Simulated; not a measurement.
# Charge state +1 of V_O-V_In in In2O3 (R-3c), part 2 of 2

How does the lattice of In2O3 (R-3c) respond to V_O-V_In at charge +1, and which states lie at the filling edge? The model is a cell of 80 host atoms with 1 O and 1 In taken out.

Plane-wave PAW DFT, r2SCAN; relaxation and single points of a defect supercell at fixed charge in a uniform background.

So far: The starting structure; Geometry, r2SCAN; Relaxation.

## Step 4: Single point

Level of this step: plane-wave PAW DFT, r2SCAN; single point of a charged defect supercell on the structure relaxed with r2SCAN; PAW set soft_1.

The relaxed structure is kept and the sampling changed to a 2×2×2 shifted mesh. This run also reports how far each state near the gap is spread.

The sampling is now a 2×2×2 shifted mesh.

File qp1.point/input.yaml:

```yaml
crystal:
  checkpoint: "../qp1.relax_smeared.run"
  host: checkpoint
total_charge: 1
basis:
  ecutwfc: 500
  xc_grid: 2
hamiltonian:
  xc: r2scan
  pseudopotentials: { kind: paw, paw: { folder: soft_1 } }
kpoints:
  mp_grid: { grid: [2, 2, 2], shift: [0.5, 0.5, 0.5] }
scf:
  occupations: { method: fermi_dirac, width: 0.01 }
  max_iter: 100
output:
  forces: true
  eigenvalues: true
  charged_corrections:
    epsilon: [5.22, 5.22, 4.98]
    static_epsilon: [12.14, 12.14, 15.15]
    defect_position: [0.600914, 0.276766, 0.702619]
  eigenstates: { localisation: true }
  populations: true
  band_densities: [{ bands: [v1, v1] }, { bands: [c1, c1] }]
  write_density: true
  write_potential: true
  volumetric_format: npy
checkpoint:
  read: "../qp1.relax_smeared.run"
  write: "../qp1.point.run"
  compress: false
  write_wavefunctions: false
  write_every: 100000
```

Run with:

```
> dft run input.yaml --threads 9 --pin off --max-ram 37683MiB --backend cuda --events-out ev --progress --plain --runs-dir out
```

Numbers of over 12 decimals in the logs are rounded to 6 here.

The program printed:

```text
[...]
crystal.checkpoint: the structure is that of <dir>, a `relax` run, at its step 6: its result, under r2scan at a charge of 1 e; 78 atoms read, 0 with a starting moment; crystal.structure_sha256 for this input is
[...]
GPU FFT provider: cuFFT
GPU libraries: cuBLAS 13.8.2, cuFFT 12.4.0, cuSOLVER 12.3.4
Crystal: 78 atoms, lattice volume = 1020.616 Å³
Basis set: ecut = 500 eV, 25859 PW (Γ), exchange–correlation on 180×180×180 points (8 copies of the dense FFT grid, shifted against one another)
Bands: 420, of which v1, the nominal top of the filled ones, is band 342 counted from 1 (341 counted from 0)
Symmetry: 1 space group operations
[...]
k-points: 4 of 8 (time reversal used)
[...]
GPU buffer pool allocated for 729000 grid points (all kernels)
[...]
SCF iter  19: F=-200714.499216 eV  HF=-200714.499216 eV  |F-HF|=5.63e-8  |Δ(HF+E_count)|=   6.46e-9  Δρ=1.98e-6  dr2=6.33e-8  dr2_τ=9.36e-10  ethr=1.46e-11  ⟨swp⟩=7.8  Hψ=9150  notcnv=0
SCF 1 converged in 19 iterations: F = -200714.499216 eV  dr2 = 6.33e-8
[...]
SCF converged after 19 iterations
Free energy (F): -200714.499216 eV
[...]
Internal energy: -200714.479161 eV  (E = F + TS)
E sigma→0 (E₀):  -200714.489189 eV
Entropy (-TS):   -0.020055 eV (-0.257 meV/atom)
Fermi energy:    8.080218 eV
[...]
--- Forces (eV/Å), atoms counted from 1 ---
  atom   1  In     0.00784928     0.04889048     0.00435154
  atom   2  In     0.00234985     0.04604465     0.02487334
  [... 3 atoms left out ...]
  atom   6  O     -0.01225910     0.01326333     0.00829465
  [... 4 atoms left out ...]
  atom  11  In     0.03482844    -0.01245896     0.00098643
  atom  12  In    -0.00291115    -0.02264903     0.00017141
  [... 5 atoms left out ...]
  atom  18  O     -0.02118039     0.00886043     0.00413626
  [... 31 atoms left out ...]
  atom  50  O      0.02403712    -0.01878043    -0.02329781
  [... 3 atoms left out ...]
  atom  54  O      0.00565601     0.01766121    -0.01639314
  atom  55  O      0.03269278     0.01119644    -0.02336294
  [... 1 atom left out ...]
  atom  57  O     -0.01084578    -0.00552857     0.02332121
  atom  58  O      0.02505403    -0.00111809     0.00550669
  [... 13 atoms left out ...]
  atom  72  In    -0.00529711    -0.01476462    -0.03386402
  [... 6 atoms left out ...]
  max |Σ_I F_I| component: 3.18e-4 eV/Å
[...]
F Makov-Payne    = n/a  (the rows are of the electrons' constant alone; dft place-levels tells what screens the charge)
[...]
--- Band table (eV) ---
[...]
[... further k-points left out ...]
--- Löwdin populations: 78 sites ---
  site symbol       q [e]
     0     In     11.7339
     1     In     11.7324
  [... 3 atoms left out ...]
     5      O      6.7669
  [... 4 atoms left out ...]
    10     In     11.7297
    11     In     11.7477
  [... 5 atoms left out ...]
    17      O      6.7220
  [... 31 atoms left out ...]
    49      O      6.7328
  [... 3 atoms left out ...]
    53      O      6.6717
    54      O      6.6732
  [... 1 atom left out ...]
    56      O      6.7662
    57      O      6.7688
  [... 13 atoms left out ...]
    71     In     11.7339
  [... 6 atoms left out ...]
  spilling = 0.003669 (of n_electrons = 684.000000)
--- Band densities, each state counted as filled ---
  window                                       electrons  max residual (eV)  cut levels
  bands: [v1, v1]                               2.000000             3.5e-9           0
  bands: [c1, c1]                               2.000000             3.9e-7           0
```

The job ended after 12 s (1 × NVIDIA H100 80GB HBM3 with 9 threads of AMD EPYC 7R13 (Zen 3), shared host; peak memory 2.6 GiB).

The column dr2 measures how far the density is from self-consistency, as an energy; F and HF (Harris–Foulkes) agree once it is small.

Under r2SCAN at a 2×2×2 shifted mesh the largest force component on this structure is 0.05 eV/Å.

States next to the filling edge at the first k-point, on the run's own zero (eigenstates.tsv). The participation number counts the atoms that a state is spread over, of 78; bands count from 0.

```tsv
spin	band	energy (eV)	occupation	participation	largest share on	share
both	336	7.974	2.00	33.6	O55	0.06
both	337	7.992	2.00	31.4	O54	0.07
both	338	8.009	2.00	33.1	O55	0.09
both	339	8.027	1.99	27.8	O18	0.09
both	340	8.037	1.97	19.5	O18	0.13
both	341	8.063	1.69	9.8	O77	0.28
both	342	8.131	0.01	10.1	O55	0.20
both	343	10.178	0.00	65.9	In72	0.05
both	344	11.786	0.00	29.6	In72	0.13
both	345	12.493	0.00	32.6	In72	0.13
both	346	12.995	0.00	26.9	In72	0.10
```

Valence electrons by atom (Löwdin), nearest atoms first, with the excess over far atoms of the same element, which can also hold differences between inequivalent host sites (the log counts sites from 0):

```tsv
atom	distance from the centre (Å)	electrons	excess
O18	2.53	6.722	-0.050
O50	2.59	6.733	-0.039
In11	2.69	11.730	-0.001
O54	2.77	6.672	-0.101
O55	2.77	6.673	-0.099
In72	2.99	11.734	0.003
O6	3.03	6.767	-0.005
In12	3.22	11.748	0.017
```

Electrostatic potential energy in the ac plane at fractional y = 0.277, through the centre, with atoms of In and O within 0.45 Å of it. With pseudopotentials it is smooth inside the atoms' cores, unlike the true potential.

Ten even steps from '0' (-26 eV) to '9' (15 eV), each cell a mean:
```
884001688884137888710038888733788
898632675457778999972017765678899
999999862001589999999878631136899
999999974000048999999999730002689
999999987300026899999999873000378
988899999853246899999999997533478
887778999988778899999999999887788
987656789999999999999999999999999
998644579999999999999999999999999
999876678999999999999999999999999
997688888865799999989999999778999
883015888961268888512599999412688
885000588886358888700048888730278
899732576446889999972127643576689
999998874101479999999888510026899
999999986100037999999999730002689
999999998520016899999999873101479
988899999875346888889999998644578
987778999998888888877889999988889
987546789999999998865568999999999
998644578999999999875346899999999
999875678999999999987656899999999
986688888876788899888888887468999
871016888951158888611588897214888
```
Columns run along a (11.6 Å; values clipped at the 3rd and 97th percentile), rows up along c (11.6 Å). Atoms in or near the plane, at fractional coordinates: In at (0.32, 0.33), O at (0.38, 0.01), O at (0.12, 0.48), In at (0.31, 0.83), O at (0.12, 0.98), In at (0.81, 0.33), O at (0.87, 0.02), O at (0.62, 0.47), In at (0.82, 0.82), O at (0.89, 0.51), O at (0.62, 0.97).

Valence density in the ac plane at fractional y = 0.277, through the centre, with atoms of In and O within 0.45 Å of it. It is the smooth field of the valence electrons, not physical close to the nuclei.

Ten steps, logarithmic in the rise over the least value, from '0' (0.0 e/Å³) to '9' (7.2 e/Å³), each cell a mean:
```
247998532346775323589974223577532
123677644544554322358875444445432
111234446887532211123554467764221
221111235899842100001122358986322
333210012589863100000000136887532
344321001245653100000000012466432
234432100012232100000000000123322
123444211001111100000000000011111
112344322111100000000000000100011
123333333333211111211000012321111
245553223466532123454210124564321
247986422367764224688642124688632
236998632346764323589974223578753
223578644554443222358875455545543
111234445787532211124554478864332
221111224799852222111122368997422
332210012478863233321101136887522
344321000134553233443100012455422
234432100011222223444321000122222
123444210000111112344432100011111
112345321111011111134543211110011
223333332333211111223333333321111
346653223456532123454322245664211
358986322468864223688642235787532
```
Columns run along a (11.6 Å), rows up along c (11.6 Å). Atoms in or near the plane, at fractional coordinates: In at (0.32, 0.33), O at (0.38, 0.01), O at (0.12, 0.48), In at (0.31, 0.83), O at (0.12, 0.98), In at (0.81, 0.33), O at (0.87, 0.02), O at (0.62, 0.47), In at (0.82, 0.82), O at (0.89, 0.51), O at (0.62, 0.97).

From the caveats of place-levels on the r2SCAN run of this state at a 2×2×2 shifted mesh, each cut to its opening words:

- charge +1: it parts from the run at its places by a charge that spreads by about 2.8 Å along one vector (1.6 Å or more is wide), by its potential at epsilon [5.22, 5.22, [...]
- charge +1: the far atoms show a dipole or second moment of the defect's charge, for which the correction takes or leaves out 0.242 eV: further moments aren't read, and [...]
- charge +1: its displacements don't fall off away from the defect: farther atoms stand 0.041 Å off the host's places

## Step 5: Outcome

```json
{"charge": "+1", "total moment": "none, the run has no spin polarisation", "energy over the lowest state of this charge, uncorrected": "0.59 eV", "energy gained in the first finished relaxation of this state as set up": "2.51 eV, from the randomly displaced start", "largest displacement from the ideal sites": "0.22 Å", "atoms nearest to the centre": "O 2.53, O 2.59, In 2.69, O 2.77, O 2.77, In 2.99, O 3.03 Å", "correction by place-levels, image charge and alignment (r2SCAN)": "-0.38 eV", "states at the filling edge": "filled in part"}
```

At charge +1 the cell relaxes by 2.51 eV from its start (a figure that depends in part on that start) in its first finished relaxation; after the last one (r2SCAN) atoms stand up to 0.22 Å from the ideal sites. place-levels (r2SCAN) holds charge +1 at 2 μB (lowest) and 0 μB (0.54 eV over the lowest), and puts (+1/0) at 0.43 eV above the valence top, with a gap of 1.80 eV. Another run of this charge, with another spin or start, lies 0.59 eV lower under r2SCAN at a 2×2×2 shifted mesh, so this is not the ground state. The energy fell by 2.514 eV from the randomly displaced start; against the sites as typed, O77 ends farthest off, by 0.22 Å, once the mean shift is taken out. Under r2SCAN at a 2×2×2 shifted mesh, some levels at the filling edge are filled in part, under a smearing of 0.01 eV. Fixed occupations did not converge here, and a width of 0.01 eV did. Keep in mind: r2SCAN makes the gap too small and tends to spread out bound carriers; spin–orbit coupling, which can matter with heavy atoms, is left out.

[Logs are printed without paths, hosts, clocks, repeated set-up lines and the standing remarks that a program may print on its own settings, such as how far it seeks lower states.]

[Hosts, paths, dates, database ids (printed as entryN), source tags and the programs' standing remarks are cut or masked in the printed files.]

[A defect's name tells the site on which it was built; relaxed atoms can leave that site.]

[For some hosts the program warned that the k-mesh of the response run may be too coarse for force constants and the static dielectric constant; such warnings are not shown here.]
